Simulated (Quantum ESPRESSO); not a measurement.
**C (Diamond): potentials for phonons**

Wanted: the same phonon run on C (Diamond) at several levels.

Program: Quantum ESPRESSO 7.5. Level of theory: DFT LDA, scalar-relativistic, plane waves, PseudoDojo norm-conserving pseudopotentials. Results are calculated unless marked as measured.

**What experiment says.**

For C, diamond (bulk crystal), “Fermi level pinning by defects can explain the large reported carbon 1s binding energy variations in diamond” (2019, arxiv:1902.02958) quotes earlier work: lattice constant a (cubic lattice constant, experimental literature value) 3.5669 Å [literature value used as input for the calculation cells; temperature not stated].

For C, diamond (mosaic (100) single crystal grown by microwave plasma CVD with nitrogen addition, plasma-assisted polished area), “Damage-free highly efficient plasma-assisted polishing of a 20-mm square large mosaic single crystal diamond substrate” (2020, pmc:7655941) gives, by confocal micro-Raman, 532 nm excitation: Raman mode (first-order diamond Raman line (zone-centre optical phonon), average …) 1332.9 cm⁻¹ [average over several points on polished mosaic CVD crystal; slightly shifted and …].

Most raw output is cut from this account.

**1. The starting structure**

Symmetry: Fd-3m, No. 227, cubic system. The conventional cell has a = 3.567 Å, b = 3.567 Å, c = 3.567 Å, α = 90.00°, β = 90.00°, γ = 90.00°. Nearest to C lie 4 C at 1.54 Å.

**2. A first look**

Before anything dear is run, a loose run with smearing shows whether this is a metal and how far the cell is from rest.

probe.in

```
&control
   calculation = 'scf'
   prefix = 'x'
   outdir = './tmp'
   pseudo_dir = './pseudo'
   tprnfor = .true.
   tstress = .true.
   verbosity = 'high'
/
&system
   ibrav = 0
   nat = 2
   ntyp = 1
   ecutwfc = 82.0
   occupations = 'smearing'
   smearing = 'gaussian'
   degauss = 0.01
/
&electrons
   conv_thr = 1.0d-07
   mixing_beta = 0.7
   electron_maxstep = 100
/
ATOMIC_SPECIES
 C      12.0110  C.upf
CELL_PARAMETERS angstrom
     0.000000000    1.783370000    1.783370000
     1.783370000    0.000000000    1.783370000
     1.783370000    1.783370000    0.000000000
ATOMIC_POSITIONS crystal
 C      0.000000000   0.000000000   0.000000000
 C      0.250000000   0.250000000   0.250000000
K_POINTS automatic
 8 8 8 0 0 0
```

On the command line:

```
$ OMP_NUM_THREADS=1 mpirun -n 4 pw.x -nk 4 -in probe.in > probe.out
```

Run time: 1.4 s. Hardware: 4 MPI ranks of Intel Xeon 6975P-C (Granite Rapids), shared host; 4.8 s of CPU time.

This step gave:

```yaml
volume_per_atom: 5.672 Å³
pressure: -11.18 GPa
gap_on_the_k_mesh: 4.141 eV
```

A gap of 4.1 eV opens on this mesh, so the crystal is taken as an insulator; the start stands at -11 GPa.

**3. Relaxation**

The relaxation runs at a cutoff a fifth above that of the response, since stress converges more slowly with the basis than frequencies do. Forces and stress are brought to rest with tight thresholds.

relax.in

```
&control
   calculation = 'vc-relax'
   prefix = 'x'
   outdir = './tmp'
   pseudo_dir = './pseudo'
   tprnfor = .true.
   tstress = .true.
   forc_conv_thr = 2.0d-05
   etot_conv_thr = 1.0d-07
   nstep = 40
/
&system
   ibrav = 0
   nat = 2
   ntyp = 1
   ecutwfc = 98
   occupations = 'fixed'
   nbnd = 6
/
&electrons
   conv_thr = 1.0d-11
   mixing_beta = 0.7
   electron_maxstep = 100
/
&ions
/
&cell
   press_conv_thr = 0.2
/
ATOMIC_SPECIES
 C      12.0110  C.upf
CELL_PARAMETERS angstrom
     0.000000000    1.783370000    1.783370000
     1.783370000    0.000000000    1.783370000
     1.783370000    1.783370000    0.000000000
ATOMIC_POSITIONS crystal
 C      0.000000000   0.000000000   0.000000000
 C      0.250000000   0.250000000   0.250000000
K_POINTS automatic
 10 10 10 0 0 0
```

On the command line:

```
$ OMP_NUM_THREADS=1 mpirun -n 4 pw.x -nk 4 -in relax.in > relax.out
```

It took 4.5 s on 4 MPI ranks; 17 s of CPU time.

Relaxation path:

| step | energy less that of the first step (eV) | largest force (eV/Å) | pressure (GPa) | volume (Å³) |
| --- | --- | --- | --- | --- |
| 1 | 0.0000 | 0.0000 | -10.98 | 11.34 |
| 2 | 0.0069 | 0.0000 | 15.68 | 10.72 |
| 3 | -0.0097 | 0.0000 | -0.20 | 11.07 |
| 4 | -0.0097 | 0.0000 | 0.01 | 11.07 |
| 5 | -0.0097 | 0.0000 | -0.01 | 11.07 |
| 6 | -0.0097 | 0.0000 | -0.01 | 11.07 |

```
conventional cell, symmetrised  before  after  change
                         a (Å)   3.567  3.538  -0.8 %
                         b (Å)   3.567  3.538  -0.8 %
                         c (Å)   3.567  3.538  -0.8 %
              volume (Å³/atom)    5.67   5.53  -2.4 %
```

Final coordinates:

```cif
data_structure
_symmetry_space_group_name_H-M 'P 1'
_symmetry_Int_Tables_number 1
_cell_length_a 2.5014
_cell_length_b 2.5014
_cell_length_c 2.5014
_cell_angle_alpha 60.000
_cell_angle_beta 60.000
_cell_angle_gamma 60.000
_cell_volume 11.07
loop_
_atom_site_label
_atom_site_type_symbol
_atom_site_fract_x
_atom_site_fract_y
_atom_site_fract_z
_atom_site_occupancy
C1 C 0.00000 0.00000 0.00000 1
C2 C 0.25000 0.25000 0.25000 1
```

The last row of the table of steps is pw.x's closing run on a basis chosen anew for the final cell, so its energy can jump.

Read from the output:

```yaml
volume_per_atom: 5.534 Å³
pressure: -0.007000 GPa
gap_on_the_k_mesh: 4.239 eV
```

The volume changes by -2.4 % from the cell with which this run began.

**4. Ground state**

Perturbation theory inherits every error of the wavefunctions, so the threshold is set near the limit of the arithmetic. With a gap, occupations are fixed, which also allows the response to an electric field.

scf.in

```
&control
   calculation = 'scf'
   prefix = 'x'
   outdir = './tmp'
   pseudo_dir = './pseudo'
   tprnfor = .true.
   tstress = .true.
/
&system
   ibrav = 0
   nat = 2
   ntyp = 1
   ecutwfc = 82.0
   occupations = 'fixed'
   nbnd = 6
/
&electrons
   conv_thr = 1.0d-12
   mixing_beta = 0.7
   electron_maxstep = 100
/
ATOMIC_SPECIES
 C      12.0110  C.upf
CELL_PARAMETERS angstrom
     0.000000000    1.768755642    1.768755642
     1.768755642    0.000000000    1.768755642
     1.768755642    1.768755642    0.000000000
ATOMIC_POSITIONS crystal
 C      0.000000000   0.000000000   0.000000000
 C      0.250000000   0.250000000   0.250000000
K_POINTS automatic
 10 10 10 0 0 0
```

On the command line:

```
$ OMP_NUM_THREADS=1 mpirun -n 4 pw.x -nk 4 -in scf.in > scf.out
```

It took 1.9 s on 4 MPI ranks.

Numbers from this step:

- pressure: -0.2410 GPa

The cell stands at -0.24 GPa, close enough for stiff modes, while soft ones can move.

**5. Zone-centre response**

At q = 0 one unit cell holds all displacements; symmetry groups them into irreducible representations that are solved one by one. The response to a field gives ε∞ and the Born charges, which polar modes need.

ph.in

```
phonons
&inputph
   prefix = 'x'
   outdir = './tmp'
   fildyn = 'g.dyn'
   tr2_ph = 1.0d-18
   epsil = .true.
/
0.000000000000 0.000000000000 0.000000000000
```

On the command line:

```
$ OMP_NUM_THREADS=1 mpirun -n 4 ph.x -nk 4 -in ph.in > ph.out
```

The job ended after 11 s (4 MPI ranks).

Read from the output:

* miss of the charge sum rule: 0.00242 e
* largest acoustic frequency at the zone centre before the sum rule: -1.06 cm⁻¹
* highest optical zone-centre mode (no LO-TO term): 1322 cm⁻¹
* lowest optical zone-centre mode: 1322 cm⁻¹
* mean high-frequency dielectric constant: 5.715

Born charge (rows field, columns displacement), before the sum rule (e), principal values of the symmetric part by kind of site:

```
atom  atoms with these values      low   middle     high     mean
  C1                        2  -0.0012  -0.0012  -0.0012  -0.0012
```

In full for C1:

```
-0.0012  0.0000  0.0000
 0.0000 -0.0012  0.0000
 0.0000  0.0000 -0.0012
```

High-frequency dielectric tensor:

```
5.71 0.00 0.00
0.00 5.71 0.00
0.00 0.00 5.71
```

The acoustic modes at Γ come out as far as 1.1 cm⁻¹ from zero, where they should vanish, a small numerical error; the Born charges miss their sum rule by 0.0024 e, which is good.

**6. Zone-centre analysis**

A rigid shift of the crystal must cost nothing, but grids and finite bases break this; the acoustic sum rule is imposed before the matrix is diagonalised again.

dynmat.in

```
&input
   fildyn = 'g.dyn'
   asr = 'simple'
   fileig = 'dynmat.eig'
   lperm = .true.
/
```

On the command line:

```
$ dynmat.x -in dynmat.in > dynmat.out
```

Elapsed: 0.65 s, on 1 thread.

Unit eigenvectors of the mass-weighted matrix after the sum rule; no LO-TO term. Modes at Γ:

```
mode  frequency (cm⁻¹)  symmetry
   1               0.0  acoustic
   2               0.0  acoustic
   3               0.0  acoustic
   4            1322.0       T2g
   5            1322.0       T2g
   6            1322.0       T2g
```

Displacements in mode 6 (1322.0 cm⁻¹), the largest set to 1:
```
C1   1.00  0.00  0.00
C2  -1.00  0.00  0.00
```

The rule moves no optical mode by more than 0.1 cm⁻¹.

**7. Relaxing the cell and atoms, LDA, GBRV ultrasoft**

Each level has its own equilibrium cell, and frequencies belong to that cell.

The potential files change with the level, under the same file names as before.

This step: DFT LDA, scalar-relativistic, plane waves, GBRV ultrasoft pseudopotentials (Quantum ESPRESSO 7.5).

Edit relax.in of step 3 so:

```diff
@@ -15,3 +15,4 @@
    ntyp = 1
-   ecutwfc = 98
+   ecutwfc = 54
+   ecutrho = 324.0
    occupations = 'fixed'
@@ -32,5 +33,5 @@
 CELL_PARAMETERS angstrom
-     0.000000000    1.783370000    1.783370000
-     1.783370000    0.000000000    1.783370000
-     1.783370000    1.783370000    0.000000000
+     0.000000000    1.768755642    1.768755642
+     1.768755642    0.000000000    1.768755642
+     1.768755642    1.768755642    0.000000000
 ATOMIC_POSITIONS crystal
```

On the command line:

```
$ OMP_NUM_THREADS=1 mpirun -n 4 pw.x -nk 4 -in relax.in > relax.out
```

Wall time 2.8 s (4 MPI ranks); 10 s of CPU time.

Step by step:

```csv
step,energy less that of the first step (eV),largest force (eV/Å),pressure (GPa),volume (Å³)
1,0.0000,0.0000,-1.81,11.07
2,0.0002,0.0000,2.49,10.97
3,-0.0002,0.0000,-0.01,11.02
4,-0.0002,0.0000,0.01,11.02
5,-0.0002,0.0000,0.01,11.02
```

```csv
"conventional cell, symmetrised",before,after,change
a (Å),3.538,3.533,-0.1 %
b (Å),3.538,3.533,-0.1 %
c (Å),3.538,3.533,-0.1 %
volume (Å³/atom),5.53,5.51,-0.4 %
```

The relaxed structure:

```xyz
2
Lattice="0.0000 1.7664 1.7664 1.7664 0.0000 1.7664 1.7664 1.7664 0.0000" Properties=species:S:1:pos:R:3 pbc="T T T"
C     0.0000    0.0000    0.0000
C     0.8832    0.8832    0.8832
```

Numbers from this step:

```yaml
volume_per_atom: 5.512 Å³
pressure: 0.006000 GPa
gap_on_the_k_mesh: 4.214 eV
```

The volume changes by -0.4 % from the cell with which this run began.

**8. Self-consistent run for the response, LDA, GBRV ultrasoft**

Edit scf.in of step 4 so:

```diff
@@ -12,3 +12,4 @@
    ntyp = 1
-   ecutwfc = 82.0
+   ecutwfc = 45.0
+   ecutrho = 270.0
    occupations = 'fixed'
@@ -24,5 +25,5 @@
 CELL_PARAMETERS angstrom
-     0.000000000    1.768755642    1.768755642
-     1.768755642    0.000000000    1.768755642
-     1.768755642    1.768755642    0.000000000
+     0.000000000    1.766426854    1.766426854
+     1.766426854    0.000000000    1.766426854
+     1.766426854    1.766426854    0.000000000
 ATOMIC_POSITIONS crystal
```

On the command line:

```
$ OMP_NUM_THREADS=1 mpirun -n 4 pw.x -nk 4 -in scf.in > scf.out
```

Elapsed: 1.7 s, on 4 MPI ranks.

Read from the output:

```
pressure          : -0.3420 GPa
gap on the k-mesh : 4.213 eV
```

**9. Zone-centre response, LDA, GBRV ultrasoft**

It starts from a fresh copy of the ground state of step 8.

ph.in is that of step 5.

On the command line:

```
$ OMP_NUM_THREADS=1 mpirun -n 4 ph.x -nk 4 -in ph.in > ph.out
```

It took 6.8 s on 4 MPI ranks; 26 s of CPU time.

Numbers from this step:

```
miss of the charge sum rule                                       : 0.00422 e
largest acoustic frequency at the zone centre before the sum rule : -7.82 cm⁻¹
highest optical zone-centre mode (no LO-TO term)                  : 1323 cm⁻¹
lowest optical zone-centre mode                                   : 1323 cm⁻¹
mean high-frequency dielectric constant                           : 5.769
```

Born charge (rows field, columns displacement), before the sum rule (e), principal values of the symmetric part by kind of site:

```
atom  atoms with these values      low   middle     high     mean
  C1                        2  -0.0021  -0.0021  -0.0021  -0.0021
```

In full for C1:

```
-0.0021  0.0000  0.0000
 0.0000 -0.0021  0.0000
 0.0000  0.0000 -0.0021
```

The acoustic modes at Γ come out as far as 7.8 cm⁻¹ from zero, where they should vanish, a small numerical error; the Born charges miss their sum rule by 0.0042 e, which is good.

**10. Modes with the sum rule, LDA, GBRV ultrasoft**

dynmat.in is that of step 6.

On the command line:

```
$ dynmat.x -in dynmat.in > dynmat.out
```

Run time: 0.65 s. Hardware: 1 thread.

Unit eigenvectors of the mass-weighted matrix after the sum rule; no LO-TO term. Modes at Γ:

| mode | frequency (cm⁻¹) | symmetry |
| --- | --- | --- |
| 1 | 0.0 | acoustic |
| 2 | 0.0 | acoustic |
| 3 | 0.0 | acoustic |
| 4 | 1322.6 | T2g |
| 5 | 1322.6 | T2g |
| 6 | 1322.6 | T2g |

With LDA and GBRV ultrasoft the highest optical mode lies at 1323 cm⁻¹, +0.0 % from the first level, in a cell 0.4 % smaller.

**11. The ladder**

Simple sum rule. Levels:

```csv
functional,potentials,ecutwfc (Ry),k mesh,volume (Å³/atom),pressure (GPa),gap (eV),optical mode 1 (cm⁻¹),optical mode 2 (cm⁻¹),optical mode 3 (cm⁻¹),mean ε∞,CPU time (s)
LDA,PseudoDojo norm-conserving,82,10x10x10,5.534,-0.24,4.239,1322,1322,1322,5.715,50.5
LDA,GBRV ultrasoft,45,10x10x10,5.512,-0.34,4.213,1323,1323,1323,5.769,32
```

**12. Outcome**

- space group after relaxation: Fd-3m
- volume per atom: 5.53 Å³
- gap on the k-mesh: 4.24 eV
- highest optical zone-centre mode (no LO-TO term): 1322 cm⁻¹
- mean high-frequency dielectric constant: 5.71
- imaginary optical modes at the zone centre, first level (no q mesh in this session): none
- highest listed optical mode, LDA with PseudoDojo NC: 1322 cm⁻¹
- highest listed optical mode, LDA with GBRV ultrasoft: 1323 cm⁻¹

In words: Counted from their means, the levels span 0.4 % in volume and 0.0 % in the highest listed mode, with one functional throughout. Left out of this account: PBE with PseudoDojo NC, since it is gradient-corrected and no frozen-mode check or second program bears its response out. What is said of the levels holds for those shown. At the LDA level the optical modes of C (Diamond) at the zone centre lie at 1322 cm⁻¹. These are harmonic frequencies at zero temperature: anharmonic shifts and linewidths and thermal expansion are left out. The LDA runs differ in the fit of the correlation energy, Perdew-Zunger in some and Perdew-Wang in others.

Comparison with the measured values:

| quantity | measured | LDA PseudoDojo norm-conserving, Quantum ESPRESSO | LDA GBRV ultrasoft, Quantum ESPRESSO |
| --- | --- | --- | --- |
| lattice constant a (Å) | 3.5669 | 3.538 (-0.8 %) | 3.533 (-1.0 %) |
| Raman mode, first-order diamond Raman … (cm⁻¹) | 1332.9 | 1322 (-0.8 %) | 1323 (-0.8 %) |

Measured values from arxiv:1902.02958 (2019) and pmc:7655941 (2020).

**Verdict.** The lattice constant a is off by -0.8 % at LDA PseudoDojo norm-conserving, Quantum ESPRESSO: fair agreement. The Raman mode is off by -0.8 % at LDA PseudoDojo norm-conserving, Quantum ESPRESSO: good agreement. The grades are ours: good and fair within 0.7 and 1.5 % for the lattice constant a and 3 and 7 % for the Raman mode. 1 further measured lines are left out: they lack a usable label, or no computed mode of their label or degeneracy could be paired (by label, or within 15 % without labels). Zero-point motion and thermal expansion are not in the computed lattice constants and Raman mode.

[Host names and launcher messages were left out of these logs when they were recorded.]

[Logs are printed without paths, hosts, clocks, repeated set-up lines and the standing remarks that a program may print on its own settings, such as how far it seeks lower states.]

[Hosts, paths, dates, database ids (printed as entryN), source tags and the programs' standing remarks are cut or masked in the printed files.]
